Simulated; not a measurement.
# SiC (P6_3mc): H_i (antibonding, by C), q = −1, part 2 of 2

Wanted: the geometry of H_i (antibonding, by C) at charge −1 in SiC (P6_3mc), and the states that it brings. We take a cell of 108 host atoms with 1 H put in.

Plane-wave PAW DFT, r2SCAN; relaxation and single points of a defect supercell at fixed charge in a uniform background.

So far: Starting point; Relaxing the atoms, r2SCAN.

### Step 2. Relaxing the atoms, r2SCAN (continued)

Level of this step: plane-wave PAW DFT, r2SCAN; relaxation of all atoms of a defect supercell at fixed charge in a uniform background; PAW set soft_1.

Step by step:

```csv
step,energy less that of the first step (eV),largest force component (eV/Å)
1,0.0000,3.3382
2,-2.8760,1.2593
3,-3.8319,0.1848
4,-3.8573,0.1982
5,-3.8714,0.2930
6,-3.8868,0.5176
7,-3.9024,0.3071
8,-3.9191,0.1562
9,-3.9294,0.2947
10,-3.9311,0.3579
11,-3.9650,0.4746
12,-4.0358,0.8464
13,-4.2439,1.1577
14,-4.3481,1.7849
15,-4.4486,1.5589
16,-4.4984,0.1014
17,-4.5019,0.1135
18,-4.5061,0.0388
19,-4.5063,0.0122
```

The atoms that moved most (Å, from the sites as typed, ahead of the random displacement, the mean shift of all atoms taken out):

```csv
atom,dx,dy,dz,length
H109,0.877,-0.507,0.427,1.099
Si51,0.001,0.002,0.652,0.652
C59,-0.018,0.007,-0.288,0.289
Si53,-0.049,-0.010,-0.077,0.091
Si101,-0.018,0.043,-0.077,0.090
Si89,0.011,-0.008,-0.074,0.075
C93,0.048,0.035,0.032,0.068
C56,-0.044,0.004,-0.051,0.068
```

The largest force component ends at 0.0122 eV/Å, within the tolerance of 0.02 eV/Å. The energy fell by 4.51 eV, counted from the randomly displaced start.

Neighbours of H109 at the end:

```csv
atom,distance (Å)
C59,1.089
Si51,1.768
Si101,2.377
Si53,2.379
Si89,2.397
C57,2.551
C45,2.590
C93,2.594
```

Among the bonds that opened: Si51–C59 1.92 to 2.86 Å.

### Step 3. Levels and charges at this geometry

Defect states can disperse in a cell of this size, so the energy is taken again at a 2×2×2 shifted mesh, on the relaxed structure. This run also reports how far each state near the gap is spread, and the spin density at the nuclei.

The sampling is now a 2×2×2 shifted mesh.

qm1_M2.point/input.yaml

```yaml
crystal:
  checkpoint: "../qm1_M2.relax.run"
  host: checkpoint
total_charge: -1
basis:
  ecutwfc: 500
  xc_grid: 2
hamiltonian:
  xc: r2scan
  pseudopotentials: { kind: paw, paw: { folder: soft_1 } }
kpoints:
  mp_grid: { grid: [2, 2, 2], shift: [0.5, 0.5, 0.5] }
magnetization:
  spin_polarized: true
  initial_magnetization: 2
  spin_locking: { lock_magnetization: hard }
scf:
  occupations: { method: fermi_dirac, width: 0.01 }
  max_iter: 80
output:
  forces: true
  eigenvalues: true
  charged_corrections:
    epsilon: [7.09, 7.09, 7.35]
    static_epsilon: [10.43, 10.43, 10.95]
    defect_position: [0.490717, 0.509283, 0.565909]
  eigenstates: { localisation: true }
  populations: true
  efg: {}
checkpoint:
  read: "../qm1_M2.relax.run"
  write: "../qm1_M2.point.run"
  compress: false
  write_wavefunctions: false
  write_every: 100000
```

The run is started by

```bash
$ dft run input.yaml --threads 8 --pin off --max-ram 15073MiB --backend cpu --events-out ev --progress --plain --runs-dir out
```

Numbers of over 12 decimals in the logs are rounded to 6 here.

Log:

```text
[...]
crystal.checkpoint: the structure is that of <dir>, a `relax` run, at its step 19: its result, under r2scan at a charge of -1 e; 109 atoms read, 0 with a starting moment; crystal.structure_sha256 for this input is
[...]
Crystal: 109 atoms, lattice volume = 1167.076 Å³
Basis set: ecut = 500 eV, 29623 PW (Γ), exchange–correlation on 144×144×240 points (8 copies of the dense FFT grid, shifted against one another)
Bands: 327, of which v1, the nominal top of the filled ones, is band 217 counted from 1 (216 counted from 0)
Symmetry: 1 space group operations
[...]
k-points: 4 of 8 (time reversal used)
[...]
Stability of the state it starts from, as read at its close in the collinear treatment: not read, because the mixer in use, unlike msr1, does not test its closes by its own steps (another_mixer); its run was given moments
Starting moments: Σ|m| = 2 μB on 109 of 109 sites; this step starts from the density that it was given
[...]
SCF iter  12: F=-48132.019596 eV  HF=-48132.019596 eV  |F-HF|=2.45e-9  |Δ(HF+E_count)|=   5.70e-9  Δρ=3.49e-7 (↑3.42e-7 ↓3.49e-7)  dr2=6.66e-9  dr2_τ=2.31e-11  dr2_m=1.63e-10  M=2.000 μB ∫|m|=2.129 μB  ethr=4.38e-12  ⟨swp⟩=3.0  Hψ=5230  notcnv=0
SCF 1 converged in 12 iterations: F = -48132.019596 eV  dr2 = 6.66e-9
[...]
this state was not tested for a lower state beside it, because the mixer in use, unlike msr1, does not test its closes by its own steps (another_mixer; see scf.mixing.algorithm and scf.lower_state_search)
SCF converged after 12 iterations
Magnetization: 2.0000 μB (218.0000 up, 216.0000 down)
Absolute magnetization: 2.1344 μB (∫|ρ↑−ρ↓|, with the PAW one-centre terms)
[...]
Per-site moments (μB) at R_I (Å): [(0.00271422, 0.785827), (0.00261922, 0.783862), (0.00522209, 0.786313), [... 106 left out ...]
Free energy (F): -48132.019596 eV
[...]
Internal energy: -48132.015678 eV  (E = F + TS)
E sigma→0 (E₀):  -48132.017637 eV
Entropy (-TS):   -0.003918 eV (-0.036 meV/atom)
Fermi energy:    11.462976 (↑ 11.657175, ↓ 10.044849) eV
[...]
--- Forces (eV/Å), atoms counted from 1 ---
  atom   1  Si     0.07013687    -0.03419544     0.07496692
  atom   2  Si    -0.10355075     0.07687017     0.04229754
  [... 12 atoms left out ...]
  atom  15  Si     0.02879029     0.01755921    -0.00167168
  [... 7 atoms left out ...]
  atom  23  C     -0.03236075     0.02827111    -0.00670603
  [... 27 atoms left out ...]
  atom  51  Si     0.07364708    -0.02964647     0.08396378
  [... 1 atom left out ...]
  atom  53  Si     0.04795422     0.00370663    -0.03337579
  [... 3 atoms left out ...]
  atom  57  C     -0.07669268     0.02014687    -0.05683638
  [... 1 atom left out ...]
  atom  59  C     -0.04330911     0.04269679    -0.05760940
  [... 3 atoms left out ...]
  atom  63  Si     0.02276495    -0.01424912    -0.00579750
  [... 7 atoms left out ...]
  atom  71  C     -0.02776648     0.03757099    -0.00749246
  [... 29 atoms left out ...]
  atom 101  Si     0.01855796    -0.04665459    -0.02610559
  [... 7 atoms left out ...]
  atom 109  H      0.00349688    -0.00728081     0.01969414
  max |Σ_I F_I| component: 4.67e-2 eV/Å
--- PAW observables at the nuclei: V_zz in 10²¹ V/m², potentials from the cell's mean, atoms counted from 1 ---
  [... 28 lines on atoms farther from the defect left out ...]
  atom  15  Si V_zz =    -0.377177   η = 0.8428   by run symmetry: allowed
            electrostatic potential = -1360.543543 V   contact ρ = 12850.902667 e/Å³   contact ρ_s (e/Å³): all electrons +0.099503, valence +0.096325
  [... 14 lines on atoms farther from the defect left out ...]
  atom  23  C  V_zz =    +0.118779   η = 0.7535   by run symmetry: allowed
[...]
atom  51  Si V_zz =    +3.374268   η = 0.0076   by run symmetry: allowed
[...]
atom  53  Si V_zz =    -0.643890   η = 0.7550   by run symmetry: allowed
[...]
atom  57  C  V_zz =    +0.668879   η = 0.1143   by run symmetry: allowed
[...]
atom  59  C  V_zz =    +1.732588   η = 0.0034   by run symmetry: allowed
[...]
atom  63  Si V_zz =    -0.330787   η = 0.8426   by run symmetry: allowed
[...]
atom  71  C  V_zz =    +0.115062   η = 0.7847   by run symmetry: allowed
[...]
atom 101  Si V_zz =    -0.652006   η = 0.7640   by run symmetry: allowed
[...]
atom 109  H  V_zz =    +3.644837   η = 0.0010   by run symmetry: allowed
[...]
F Makov-Payne    = n/a  (the rows are of the electrons' constant alone; dft place-levels tells what screens the charge)
[...]
--- Band table (eV; the first three rows and the last of 8) ---
[...]
[... further k-points left out ...]
--- Löwdin populations: 109 sites ---
  site symbol       q [e]    m [muB]
     0     Si      2.9702     0.0104
     1     Si      2.9684     0.0121
  [... 12 atoms left out ...]
    14     Si      2.9817     0.0243
  [... 7 atoms left out ...]
    22      C      4.9508     0.0068
  [... 27 atoms left out ...]
    50     Si      3.1488     0.4442
  [... 1 atom left out ...]
    52     Si      2.9653     0.0087
  [... 3 atoms left out ...]
    56      C      4.9479     0.0153
  [... 1 atom left out ...]
    58      C      4.8671     0.0397
  [... 3 atoms left out ...]
    62     Si      2.9817     0.0243
  [... 7 atoms left out ...]
    70      C      4.9508     0.0068
  [... 29 atoms left out ...]
   100     Si      2.9652     0.0088
  [... 7 atoms left out ...]
   108      H      0.8683    -0.0039
  spilling = 0.010472 (of n_electrons = 434.000000)
```

Elapsed: 4.2 min, on 8 threads of Arm Neoverse V2, shared host; peak memory 11 GiB; 33 min of CPU time.

Under r2SCAN at a 2×2×2 shifted mesh the largest force component on this structure is 0.15 eV/Å, so it isn't at rest in these settings.

From eigenstates.tsv, first k-point; energies on the run's zero. The participation number counts the atoms that a state is spread over, of 109; bands count from 0.

```csv
spin,band,energy (eV),occupation,participation,largest share on,share
down,210,8.114,1.00,76.5,C34,0.02
down,211,8.244,1.00,71.7,C20,0.03
down,212,8.340,1.00,77.8,C106,0.02
down,213,8.374,1.00,73.7,C46,0.03
down,214,8.444,1.00,82.9,C72,0.02
down,215,8.583,1.00,78.0,C34,0.02
down,216,11.361,0.00,30.3,Si51,0.14
down,217,11.712,0.00,100.8,Si75,0.02
down,218,11.903,0.00,69.7,Si64,0.03
down,219,11.992,0.00,98.2,Si75,0.02
down,220,12.167,0.00,83.7,Si51,0.03
up,212,8.325,1.00,77.6,C106,0.02
up,213,8.359,1.00,73.5,C46,0.03
up,214,8.427,1.00,83.2,C72,0.02
up,215,8.570,1.00,77.5,C34,0.02
up,216,10.447,1.00,13.0,Si51,0.24
up,217,11.638,0.87,99.6,Si40,0.02
up,218,11.803,0.00,72.9,Si64,0.03
up,219,11.921,0.00,97.8,Si75,0.02
up,220,12.062,0.00,76.9,Si39,0.02
up,221,12.357,0.00,101.1,Si17,0.02
up,222,12.681,0.00,95.5,Si99,0.02
```

Valence electrons by atom (Löwdin), nearest atoms first, with the excess over far atoms of the same element, which can also hold differences between inequivalent host sites (the log counts sites from 0):

```csv
atom,distance from the centre (Å),electrons,excess
H109,1.10,0.868,-
C59,1.23,4.867,-0.090
Si101,1.93,2.965,-0.015
Si53,1.94,2.965,-0.015
C71,2.31,4.951,-0.006
C23,2.31,4.951,-0.006
C57,2.36,4.948,-0.009
Si51,2.44,3.149,0.169
```

The largest moments in the atoms' spheres: Si51 0.08, C67 0.02, C55 0.01, C103 0.01, C43 0.01, C31 0.01 μB.

Contact couplings A = (2/3) μ0 ge μB gN μN ρs / (2S h), for each element's most abundant magnetic isotope:

```csv
atom,isotope,distance from the centre (Å),contact spin density (e/Å³),A (MHz)
Si51,29Si,2.44,1.53,-100.5
C59,13C,1.23,0.267,22.3
C45,13C,3.38,0.209,17.4
C93,13C,3.38,0.209,17.4
Si85,29Si,4.84,0.250,-16.5
Si37,29Si,4.84,0.247,-16.3
C57,13C,2.36,0.174,14.5
C82,13C,7.41,0.164,13.6
C36,13C,8.89,0.155,12.9
C67,13C,5.39,0.148,12.3
```

From the caveats of place-levels on the r2SCAN run of this state at a 2×2×2 shifted mesh, each cut to its opening words:

- charge −1 (2 μB): it parts from the run at its places by a charge that spreads by about 3.9 Å along one vector (1.4 Å or more is wide), by its potential at epsilon [7.09, 7.09, [...]
- charge −1 (2 μB): its alignment with the host at atomic sites is doubtful: the mean over the far sites moves by -0.1634 eV from their farther parts to their nearer, more than [...]
- charge −1 (2 μB): its sublattices stand up to 0.0236 Å off the host's, which by the two runs' forces adds about +0.02 eV to its energy against the host's, and moves the band [...]
- charge −1 (2 μB): its moments are held at its close (magnetization.spin_locking), by a field of 0.186 eV a Bohr magneton, and its energy and levels are of the state that this [...]
- charge −1 (2 μB): flagged: stability check not made

### Step 4. Outcome

- charge: −1
- total moment: 2.00 μB, locked in the input
- energy over the lowest state of this charge, uncorrected: 0.53 eV
- energy gained in the first finished relaxation of this state as set up: 4.51 eV, from the start as set up
- largest displacement from the places given at the start: 1.10 Å
- neighbours of H109: C 1.09, Si 1.77, Si 2.38, Si 2.38, Si 2.40, C 2.55, C 2.59, C 2.59 Å
- states at the filling edge: filled in part

**Reading.** At charge −1 the cell relaxes by 4.51 eV from its start (a figure that depends in part on that start) in its first finished relaxation; after the last one (r2SCAN) atoms stand up to 1.10 Å from the places given at the start. place-levels (r2SCAN) holds charge −1 at 0 μB (lowest) and 2 μB (0.49 eV over the lowest), and puts (0/−1) at 2.27 eV above the valence top, with a gap of 2.37 eV. Another run of this charge, with another spin or start, lies 0.53 eV lower under r2SCAN at a 2×2×2 shifted mesh, so this is not the ground state. The energy fell by 4.506 eV from the randomly displaced start; against the sites as typed, H109 ends farthest off, by 1.10 Å, once the mean shift is taken out. H109 ends 1.10 Å from where it was put, so the defect's name tells the start alone. Under r2SCAN at a 2×2×2 shifted mesh, some levels at the filling edge are filled in part, under a smearing of 0.01 eV. Under r2SCAN the spin or a carrier reads as spread out; as far as it is, those hyperfine couplings shrink as the cell grows and aren't those of a centre alone. What this leaves open: r2SCAN makes the gap too small and tends to spread out bound carriers; force components of up to 0.15 eV/Å remain in a run at the final settings.

[Logs are printed without paths, hosts, clocks, repeated set-up lines and the standing remarks that a program may print on its own settings, such as how far it seeks lower states.]

[Hosts, paths, dates, database ids (printed as entryN), source tags and the programs' standing remarks are cut or masked in the printed files.]

[A defect's name tells the site on which it was built; relaxed atoms can leave that site.]

[For some hosts the program warned that the k-mesh of the response run may be too coarse for force constants and the static dielectric constant; such warnings are not shown here.]
